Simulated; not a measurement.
## Optical spectrum of HfZrS4 (model structure), level by level

Settings are changed, step by step, from a base run on HfZrS4 (model structure). The structure is a model built here, which may or may not match a known phase. It was built so: All Se replaced by S and Ti replaced by Hf in the P2/m structure of ZrTiSe4. The cell given below was relaxed beforehand with the program.

Calculated with an electronic-structure code; DFT, PBE, plane-wave PAW, default files, scalar-relativistic, independent-particle optical response without local fields.

### 1. The starting structure

It takes space group P2/m (No. 10, monoclinic). The conventional cell has a = 6.353 Å, b = 3.671 Å, c = 6.810 Å, α = 90.00°, β = 90.33°, γ = 90.00°. Nearest to Hf lie 6 S at 2.55 to 2.56 Å. Nearest to Zr lie 6 S at 2.57 to 2.58 Å. S has 2 Hf at 2.56 Å and 1 Zr at 2.58 Å nearest. S has 1 Hf at 2.55 Å and 2 Zr at 2.57 Å nearest. All Se replaced by S and Ti replaced by Hf in the P2/m structure of ZrTiSe4. Farther neighbours and most contacts between anions are not listed.

### 2. Spectrum

With the density converged, the vertical transitions are summed over the zone.

The input, input.yaml:

```yaml
crystal:
  lattice:
    - [6.8099965992, 0.0, -0.0189615326]
    - [0.0, 3.6709841565, 0.0]
    - [-0.0192723774, 0.0, 6.3529601468]
  atoms:
    - { symbol: Hf, position: [0.0, 0.0, 0.0] }
    - { symbol: Zr, position: [0.0, 0.5, 0.5] }
    - { symbol: S, position: [0.7877943738, 0.5, 0.1630708439] }
    - { symbol: S, position: [0.2122056262, 0.5, 0.8369291561] }
    - { symbol: S, position: [0.7873698481, 0.0, 0.6675255889] }
    - { symbol: S, position: [0.2126301519, 0.0, 0.3324744111] }
kpoints:
  mp_grid: { grid: [4, 6, 4] }
scf:
  occupations: { method: fixed }
hamiltonian:
  xc: pbe
  pseudopotentials: { kind: paw }
output:
  optics:
    e_range: [0, 30]
    de: 0.05
    sigma: 0.1
    nscf_kmesh: { grid: [4, 7, 4] }
    bands: auto
```

Started as:

```console
dft run input.yaml --threads 2 --pin off --max-ram 5120MiB --backend cpu --events-out ev --progress --plain --runs-dir out
```

Numbers of over 12 decimals in the logs are rounded to 6 here.

Log:

```text
[...]
Crystal: 6 atoms, lattice volume = 158.819 Å³
Basis set: ecut = 420 eV, 3093 PW (Γ)
Bands: 38, of which v1, the nominal top of the filled ones, is band 31 counted from 1 (30 counted from 0)
[...]
Space group: P2/m (ITA 10), of the structure as read, at distance tolerance 5.4e-5 Å
k-points: 40 of 96
[...]
preconditioner: auto → Resta (q_TF=auto, 2.332 Å⁻¹)  ε∞=5.0  [insulator: Δε(μ)=1.137 eV  Ē_g=9.931 eV  n_scr=38 (ndim 8)  ℏωp=20.0 eV  f_vac=0.187  ε∞_Penn≈5.0]
[...]
SCF 1 converged in 12 iterations: F = -23522.856956 eV  dr2 = 9.35e-12
[...]
SCF converged after 12 iterations
Free energy (F): -23522.856956 eV
[...]
Fermi energy:    5.778582 eV
[...]
(head of the table of spectra)
# eps_inf(xx yy zz) = 6.157369 9.746647 9.785613
# eps_inf_bands = all
# eps_inf_summed_bands(xx yy zz) = 6.144328 9.733666 9.772647
# eps_inf_completed(xx yy zz) = 6.157369 9.746647 9.785613
# k_sum = mesh_cells
# eps2_relative_error = 0.0007
# eps_inf_relative_error = 0.0037
# f_sum_n_eff(xx yy zz) = 43.575525 43.600453 43.607297 of n_electrons = 62.000000
# f_sum_n_eff_momentum_only(xx yy zz) = 47.966457 47.953160 47.959131
# n_bands = 149
# n_bands_set_by = photon_energy
# valid_up_to_ev = 40.716374
# evaluated_top_ev = 104.450000
# all_electron_strengths = true
# band_completion = completed
# lanczos_steps = 9
# wanted_up_to_ev = 34.900000
# change_inside_cells = 0.0002 (estimated)
```

Elapsed: 9.9 min, on 2 threads of Arm Neoverse V2, shared host; peak memory 2.1 GiB.

Read-outs, printed or worked out from the files:

```
electronic dielectric constant ε∞, mean over x, y and z (by symmetry where fewer were run)                                                          : 8.563
absorption onset, first axis (α over 10⁴ cm⁻¹, or the direct gap if that lies higher)                                                               : 1.836 eV
main peak of Im epsilon, first axis                                                                                                                 : 8.491 eV
centre of weight of the strongest loss peak in the window                                                                                           : 18.65 eV
photocurrent from vertical transitions in a film 500 nm thick on a perfect mirror (two passes), AM1.5G, no front reflection, all carriers collected : 25.34 mA/cm²
least direct gap on the mesh                                                                                                                        : 1.179 eV
bands summed                                                                                                                                        : 149
spectra valid up to                                                                                                                                 : 40.72 eV
program's estimate of the k-sum error in Im epsilon                                                                                                 : 0.07 %
electrons in the f-sum                                                                                                                              : 43.58
```

The Im ε has structure finer than the step of the table below, so its rows give means over 0.5 eV, whole bins alone (the curve runs from 0 to 30 eV). Peaks (eV: height): E ∥ x 2.30: 4.69, 6.00: 7.73, 6.60: 7.42, 8.50: 7.86, 12.75: 3.22; E ∥ y 2.40: 24.9, 5.20: 10.4; E ∥ z 2.45: 27.3, 5.80: 10.2.

Im ε against photon energy; means over each step:

| photon energy (eV) | E ∥ x | E ∥ y | E ∥ z |
| --- | --- | --- | --- |
| 0.5 | 0 | 0 | 0 |
| 1.0 | 1.8e-4 | 0.0268 | 0.0311 |
| 1.5 | 0.0181 | 0.288 | 0.245 |
| 2.0 | 1.87 | 7.08 | 7.14 |
| 2.5 | 4.01 | 19.4 | 20.5 |
| 3.0 | 2.93 | 7.22 | 6.33 |
| 3.5 | 2.58 | 2.83 | 2.75 |
| 4.0 | 2.87 | 3.43 | 3.47 |
| 4.5 | 2.69 | 5.03 | 4.31 |
| 5.0 | 4.26 | 7.56 | 8.60 |
| 5.5 | 6.85 | 8.66 | 8.54 |
| 6.0 | 7.22 | 9.20 | 9.51 |
| 6.5 | 6.63 | 7.58 | 6.69 |
| 7.0 | 5.38 | 4.91 | 5.08 |
| 7.5 | 3.75 | 3.51 | 3.64 |
| 8.0 | 5.86 | 2.99 | 2.92 |
| 8.5 | 7.19 | 3.28 | 3.41 |
| 9.0 | 5.63 | 3.21 | 3.10 |
| 9.5 | 4.38 | 3.46 | 3.57 |
| 10.0 | 2.58 | 3.18 | 3.18 |
| 10.5 | 1.74 | 2.08 | 2.09 |
| 11.0 | 1.93 | 1.90 | 1.89 |
| 11.5 | 1.81 | 1.80 | 1.82 |
| 12.0 | 1.89 | 1.90 | 1.88 |
| 12.5 | 2.71 | 2.36 | 2.39 |
| 13.0 | 2.80 | 2.06 | 2.04 |
| 13.5 | 2.05 | 1.64 | 1.64 |
| 14.0 | 1.55 | 1.46 | 1.44 |
| 14.5 | 1.16 | 1.19 | 1.19 |
| 15.0 | 0.937 | 0.953 | 0.981 |
| 15.5 | 0.947 | 0.825 | 0.815 |
| 16.0 | 0.795 | 0.679 | 0.678 |
| 16.5 | 0.549 | 0.468 | 0.473 |
| 17.0 | 0.440 | 0.394 | 0.401 |
| 17.5 | 0.388 | 0.348 | 0.343 |
| 18.0 | 0.270 | 0.274 | 0.267 |
| 18.5 | 0.255 | 0.233 | 0.234 |
| 19.0 | 0.214 | 0.212 | 0.211 |
| 19.5 | 0.193 | 0.199 | 0.201 |
| 20.0 | 0.182 | 0.162 | 0.164 |
| 20.5 | 0.161 | 0.124 | 0.124 |
| 21.0 | 0.120 | 0.0992 | 0.101 |
| 21.5 | 0.104 | 0.0915 | 0.0910 |
| 22.0 | 0.101 | 0.0905 | 0.0898 |
| 22.5 | 0.115 | 0.101 | 0.103 |
| 23.0 | 0.124 | 0.115 | 0.114 |
| 23.5 | 0.112 | 0.108 | 0.105 |
| 24.0 | 0.0976 | 0.0801 | 0.0801 |
| 24.5 | 0.0897 | 0.0705 | 0.0705 |
| 25.0 | 0.0716 | 0.0631 | 0.0636 |
| 25.5 | 0.0622 | 0.0582 | 0.0578 |
| 26.0 | 0.0569 | 0.0485 | 0.0489 |
| 26.5 | 0.0510 | 0.0439 | 0.0436 |
| 27.0 | 0.0517 | 0.0439 | 0.0445 |
| 27.5 | 0.0542 | 0.0468 | 0.0469 |
| 28.0 | 0.115 | 0.104 | 0.0799 |
| 28.5 | 0.587 | 0.323 | 0.362 |
| 29.0 | 0.765 | 0.500 | 0.547 |
| 29.5 | 0.429 | 0.443 | 0.421 |

### 3. Functional PBEsol

Another local or semilocal functional on the same cell shows how much of the result is the choice of functional.

This step: DFT, PBEsol, plane-wave PAW, default files, scalar-relativistic, independent-particle optical response without local fields.

input.yaml: that of step 2 with these lines changed.

```diff
@@ -17,3 +17,3 @@
 hamiltonian:
-  xc: pbe
+  xc: pbesol
   pseudopotentials: { kind: paw }
```

Log:

```text
[...]
Crystal: 6 atoms, lattice volume = 158.819 Å³
Basis set: ecut = 420 eV, 3093 PW (Γ)
Bands: 38, of which v1, the nominal top of the filled ones, is band 31 counted from 1 (30 counted from 0)
[...]
k-points: 40 of 96
[...]
SCF 1 converged in 13 iterations: F = -23275.625062 eV  dr2 = 5.43e-12
[...]
SCF converged after 13 iterations
Free energy (F): -23275.625062 eV
[...]
Fermi energy:    5.724382 eV
[...]
(head of the table of spectra)
# eps_inf(xx yy zz) = 6.279650 10.196728 10.239194
# eps_inf_bands = all
# eps_inf_summed_bands(xx yy zz) = 6.266628 10.183765 10.226244
# eps_inf_completed(xx yy zz) = 6.279650 10.196728 10.239194
# k_sum = mesh_cells
# eps2_relative_error = 0.0007
# eps_inf_relative_error = 0.0037
# f_sum_n_eff(xx yy zz) = 43.576028 43.598368 43.605132 of n_electrons = 62.000000
# f_sum_n_eff_momentum_only(xx yy zz) = 48.007390 47.993538 47.999492
# n_bands = 149
# n_bands_set_by = photon_energy
# valid_up_to_ev = 40.610264
# evaluated_top_ev = 104.300000
# all_electron_strengths = true
# band_completion = completed
# lanczos_steps = 9
# wanted_up_to_ev = 34.800000
# change_inside_cells = 0.0002 (estimated)
```

Wall time 9.6 min (2 threads); peak memory 2.1 GiB.

Numbers from this step:

```
electronic dielectric constant ε∞, mean over x, y and z (by symmetry where fewer were run)                                                          : 8.905
absorption onset, first axis (α over 10⁴ cm⁻¹, or the direct gap if that lies higher)                                                               : 1.771 eV
main peak of Im epsilon, first axis                                                                                                                 : 8.441 eV
centre of weight of the strongest loss peak in the window                                                                                           : 18.61 eV
photocurrent from vertical transitions in a film 500 nm thick on a perfect mirror (two passes), AM1.5G, no front reflection, all carriers collected : 27.08 mA/cm²
least direct gap on the mesh                                                                                                                        : 1.101 eV
spectra valid up to                                                                                                                                 : 40.61 eV
```

The Im ε, E ∥ x has structure finer than the step of the table below, so its rows give means over 1 eV, whole bins alone (the curve runs from 0 to 30 eV). Peaks (eV: height): base run 2.3: 4.69, 6.0: 7.73, 6.6: 7.42, 8.5: 7.86, 12.8: 3.22; functional PBEsol 2.2: 4.75, 3.0: 3.41, 6.0: 7.75, 6.6: 7.59, 8.4: 7.82, 12.7: 3.23.

The runs together, line E ∥ x. Table of Im ε, E ∥ x by photon energy; means over each step:

| photon energy (eV) | base run | functional PBEsol |
| --- | --- | --- |
| 1 | 6.3e-4 | 0.00107 |
| 2 | 2.07 | 2.35 |
| 3 | 2.96 | 2.91 |
| 4 | 2.80 | 2.86 |
| 5 | 4.39 | 4.59 |
| 6 | 6.93 | 6.95 |
| 7 | 5.42 | 5.41 |
| 8 | 5.76 | 6.10 |
| 9 | 5.71 | 5.60 |
| 10 | 2.74 | 2.62 |
| 11 | 1.89 | 1.89 |
| 12 | 1.98 | 2.04 |
| 13 | 2.67 | 2.63 |
| 14 | 1.58 | 1.52 |
| 15 | 0.972 | 0.958 |
| 16 | 0.781 | 0.756 |
| 17 | 0.452 | 0.452 |
| 18 | 0.287 | 0.282 |
| 19 | 0.219 | 0.218 |
| 20 | 0.180 | 0.181 |
| 21 | 0.123 | 0.121 |
| 22 | 0.104 | 0.107 |
| 23 | 0.120 | 0.121 |
| 24 | 0.1000 | 0.0981 |
| 25 | 0.0737 | 0.0713 |
| 26 | 0.0561 | 0.0560 |
| 27 | 0.0513 | 0.0524 |
| 28 | 0.209 | 0.284 |
| 29 | 0.661 | 0.617 |

ε∞ goes from 8.56 to 8.91, the least direct gap goes from 1.18 to 1.10 eV, the onset goes from 1.84 to 1.77 eV and the main peak goes from 8.49 to 8.44 eV, at about the same cost.

### 4. Sum at the mesh points, shifted, 4×7×4

How good is the plain sum over mesh points?

This step: DFT, PBE, plane-wave PAW, default files, scalar-relativistic, independent-particle optical response without local fields.

input.yaml: that of step 3 with these lines changed.

```diff
@@ -17,3 +17,3 @@
 hamiltonian:
-  xc: pbesol
+  xc: pbe
   pseudopotentials: { kind: paw }
@@ -24,3 +24,4 @@
     sigma: 0.1
-    nscf_kmesh: { grid: [4, 7, 4] }
+    nscf_kmesh: { grid: [4, 7, 4], shift: [0.5, 0.5, 0.5] }
+    kdotp_interpolation: "off"
     bands: auto
```

Log:

```text
[...]
Crystal: 6 atoms, lattice volume = 158.819 Å³
Basis set: ecut = 420 eV, 3093 PW (Γ)
Bands: 38, of which v1, the nominal top of the filled ones, is band 31 counted from 1 (30 counted from 0)
[...]
k-points: 40 of 96
[...]
SCF 1 converged in 12 iterations: F = -23522.856956 eV  dr2 = 9.35e-12
[...]
SCF converged after 12 iterations
Free energy (F): -23522.856956 eV
[...]
Fermi energy:    5.778582 eV
[...]
(head of the table of spectra)
# eps_inf(xx yy zz) = 6.154274 9.139498 9.741903
# eps_inf_bands = all
# eps_inf_summed_bands(xx yy zz) = 6.141064 9.126340 9.728764
# eps_inf_completed(xx yy zz) = 6.154274 9.139498 9.741903
# k_sum = mesh_points (output.optics.kdotp_interpolation: off)
# eps_inf_relative_error = 0.0413
# f_sum_n_eff(xx yy zz) = 43.514588 43.326640 43.538598 of n_electrons = 62.000000
# f_sum_n_eff_momentum_only(xx yy zz) = 47.927453 47.666550 47.912457
# n_bands = 147
# n_bands_set_by = photon_energy
# valid_up_to_ev = 40.496055
# evaluated_top_ev = 103.500000
# all_electron_strengths = true
# band_completion = completed
# lanczos_steps = 9
# wanted_up_to_ev = 34.900000
```

Elapsed: 61 s, on 2 threads; peak memory 0.9 GiB.

This step gave:

* electronic dielectric constant ε∞, mean over x, y and z (by symmetry where fewer were run): 8.345
* centre of weight of the strongest loss peak in the window: 18.67 eV
* least direct gap on the mesh: 1.618 eV
* bands summed: 147
* spectra valid up to: 40.50 eV
* electrons in the f-sum: 43.51

The sum runs over mesh points 0.25 Å⁻¹ apart with no interpolation, so peaks are partly noise of the mesh and static values carry its error.

The Im ε, E ∥ x has structure finer than the step of the table below, so its rows give means over 0.5 eV, whole bins alone (the curve runs from 0 to 30 eV). Peaks (eV: height): base run 2.30: 4.69, 6.00: 7.73, 6.60: 7.42, 8.50: 7.86, 12.75: 3.22; sum at the mesh points, shifted, 4×7×4 2.40: 5.98, 3.10: 4.64, 3.50: 4.21, 5.50: 11.8, 6.25: 9.14, 8.50: 8.80, 9.25: 6.62.

The runs together, line E ∥ x. Im ε, E ∥ x against photon energy; means over each step:

| photon energy (eV) | base run | sum at the mesh points, shifted, 4×7×4 |
| --- | --- | --- |
| 1.0 | 1.8e-4 | 0 |
| 1.5 | 0.0181 | 0.00492 |
| 2.0 | 1.87 | 1.86 |
| 2.5 | 4.01 | 4.01 |
| 3.0 | 2.93 | 2.87 |
| 3.5 | 2.58 | 2.84 |
| 4.0 | 2.87 | 2.68 |
| 4.5 | 2.69 | 2.71 |
| 5.0 | 4.26 | 4.11 |
| 5.5 | 6.85 | 7.13 |
| 6.0 | 7.22 | 6.87 |
| 6.5 | 6.63 | 6.86 |
| 7.0 | 5.38 | 5.41 |
| 7.5 | 3.75 | 3.51 |
| 8.0 | 5.86 | 6.02 |
| 8.5 | 7.19 | 7.34 |
| 9.0 | 5.63 | 5.35 |
| 9.5 | 4.38 | 4.57 |
| 10.0 | 2.58 | 2.52 |
| 10.5 | 1.74 | 1.69 |
| 11.0 | 1.93 | 1.94 |
| 11.5 | 1.81 | 1.94 |
| 12.0 | 1.89 | 1.82 |
| 12.5 | 2.71 | 2.79 |
| 13.0 | 2.80 | 2.79 |
| 13.5 | 2.05 | 2.00 |
| 14.0 | 1.55 | 1.61 |
| 14.5 | 1.16 | 1.09 |
| 15.0 | 0.937 | 0.951 |
| 15.5 | 0.947 | 0.869 |
| 16.0 | 0.795 | 0.916 |
| 16.5 | 0.549 | 0.497 |
| 17.0 | 0.440 | 0.442 |
| 17.5 | 0.388 | 0.371 |
| 18.0 | 0.270 | 0.285 |
| 18.5 | 0.255 | 0.251 |
| 19.0 | 0.214 | 0.223 |
| 19.5 | 0.193 | 0.184 |
| 20.0 | 0.182 | 0.185 |
| 20.5 | 0.161 | 0.153 |
| 21.0 | 0.120 | 0.127 |
| 21.5 | 0.104 | 0.103 |
| 22.0 | 0.101 | 0.102 |
| 22.5 | 0.115 | 0.112 |
| 23.0 | 0.124 | 0.123 |
| 23.5 | 0.112 | 0.110 |
| 24.0 | 0.0976 | 0.101 |
| 24.5 | 0.0897 | 0.0899 |
| 25.0 | 0.0716 | 0.0710 |
| 25.5 | 0.0622 | 0.0596 |
| 26.0 | 0.0569 | 0.0542 |
| 26.5 | 0.0510 | 0.0539 |
| 27.0 | 0.0517 | 0.0554 |
| 27.5 | 0.0542 | 0.0530 |
| 28.0 | 0.115 | 0.0907 |
| 28.5 | 0.587 | 0.605 |
| 29.0 | 0.765 | 0.719 |
| 29.5 | 0.429 | 0.492 |

ε∞ goes from 8.56 to 8.35, the least direct gap goes from 1.18 to 1.62 eV and the centre of weight of the strongest loss peak hardly moves (18.65 to 18.67 eV), in 10 % of the base run's time.

### 5. Sum at the mesh points, 4×7×4

input.yaml: that of step 4 with these lines changed.

```diff
@@ -24,3 +24,3 @@
     sigma: 0.1
-    nscf_kmesh: { grid: [4, 7, 4], shift: [0.5, 0.5, 0.5] }
+    nscf_kmesh: { grid: [4, 7, 4] }
     kdotp_interpolation: "off"
```

Log:

```text
[...]
Crystal: 6 atoms, lattice volume = 158.819 Å³
Basis set: ecut = 420 eV, 3093 PW (Γ)
Bands: 38, of which v1, the nominal top of the filled ones, is band 31 counted from 1 (30 counted from 0)
[...]
k-points: 40 of 96
[...]
SCF 1 converged in 12 iterations: F = -23522.856956 eV  dr2 = 9.35e-12
[...]
SCF converged after 12 iterations
Free energy (F): -23522.856956 eV
[...]
Fermi energy:    5.778582 eV
[...]
(head of the table of spectra)
# eps_inf(xx yy zz) = 6.160904 10.407433 9.871085
# eps_inf_bands = all
# eps_inf_summed_bands(xx yy zz) = 6.147864 10.394452 9.858119
# eps_inf_completed(xx yy zz) = 6.160904 10.407433 9.871085
# k_sum = mesh_points (output.optics.kdotp_interpolation: off)
# eps_inf_relative_error = 0.0405
# f_sum_n_eff(xx yy zz) = 43.568209 43.808475 43.604773 of n_electrons = 62.000000
# f_sum_n_eff_momentum_only(xx yy zz) = 47.966036 48.212668 47.971709
# n_bands = 149
# n_bands_set_by = photon_energy
# valid_up_to_ev = 40.716374
# evaluated_top_ev = 104.200000
# all_electron_strengths = true
# band_completion = completed
# lanczos_steps = 9
# wanted_up_to_ev = 34.900000
```

Wall time 71 s (2 threads); peak memory 1 GiB.

This step gave:

- electronic dielectric constant ε∞, mean over x, y and z (by symmetry where fewer were run): 8.813
- centre of weight of the strongest loss peak in the window: 18.63 eV
- least direct gap on the mesh: 1.179 eV
- bands summed: 149
- spectra valid up to: 40.72 eV
- electrons in the f-sum: 43.57

The sum runs over mesh points 0.25 Å⁻¹ apart with no interpolation, so peaks are partly noise of the mesh and static values carry its error.

The Im ε, E ∥ x has structure finer than the step of the table below, so its rows give means over 1 eV, whole bins alone (the curve runs from 0 to 30 eV). Peaks (eV: height): base run 2.3: 4.69, 6.0: 7.73, 6.6: 7.42, 8.5: 7.86, 12.8: 3.22; sum at the mesh points, 4×7×4 2.5: 5.39, 3.0: 4.35, 5.3: 6.88, 5.8: 9.69, 6.8: 8.27, 8.5: 8.59, 9.1: 6.55.

The runs together, line E ∥ x. Im ε, E ∥ x against photon energy; means over each step:

| photon energy (eV) | base run | sum at the mesh points, 4×7×4 |
| --- | --- | --- |
| 1 | 6.3e-4 | 0.00115 |
| 2 | 2.07 | 2.04 |
| 3 | 2.96 | 3.04 |
| 4 | 2.80 | 2.76 |
| 5 | 4.39 | 4.34 |
| 6 | 6.93 | 6.96 |
| 7 | 5.42 | 5.52 |
| 8 | 5.76 | 5.65 |
| 9 | 5.71 | 5.69 |
| 10 | 2.74 | 2.79 |
| 11 | 1.89 | 1.86 |
| 12 | 1.98 | 2.03 |
| 13 | 2.67 | 2.63 |
| 14 | 1.58 | 1.58 |
| 15 | 0.972 | 1.01 |
| 16 | 0.781 | 0.735 |
| 17 | 0.452 | 0.480 |
| 18 | 0.287 | 0.282 |
| 19 | 0.219 | 0.216 |
| 20 | 0.180 | 0.182 |
| 21 | 0.123 | 0.118 |
| 22 | 0.104 | 0.106 |
| 23 | 0.120 | 0.120 |
| 24 | 0.1000 | 0.0986 |
| 25 | 0.0737 | 0.0729 |
| 26 | 0.0561 | 0.0581 |
| 27 | 0.0513 | 0.0492 |
| 28 | 0.209 | 0.211 |
| 29 | 0.661 | 0.659 |

ε∞ goes from 8.56 to 8.81, the least direct gap stays at 1.18 eV and the centre of weight of the strongest loss peak stays at 18.6 eV, in 12 % of the base run's time.

[end of part 1 of 2]

[Logs are printed without paths, hosts, clocks, repeated set-up lines and the standing remarks that a program may print on its own settings, such as how far it seeks lower states.]

[Hosts, paths, dates, database ids (printed as entryN), source tags and the programs' standing remarks are cut or masked in the printed files.]
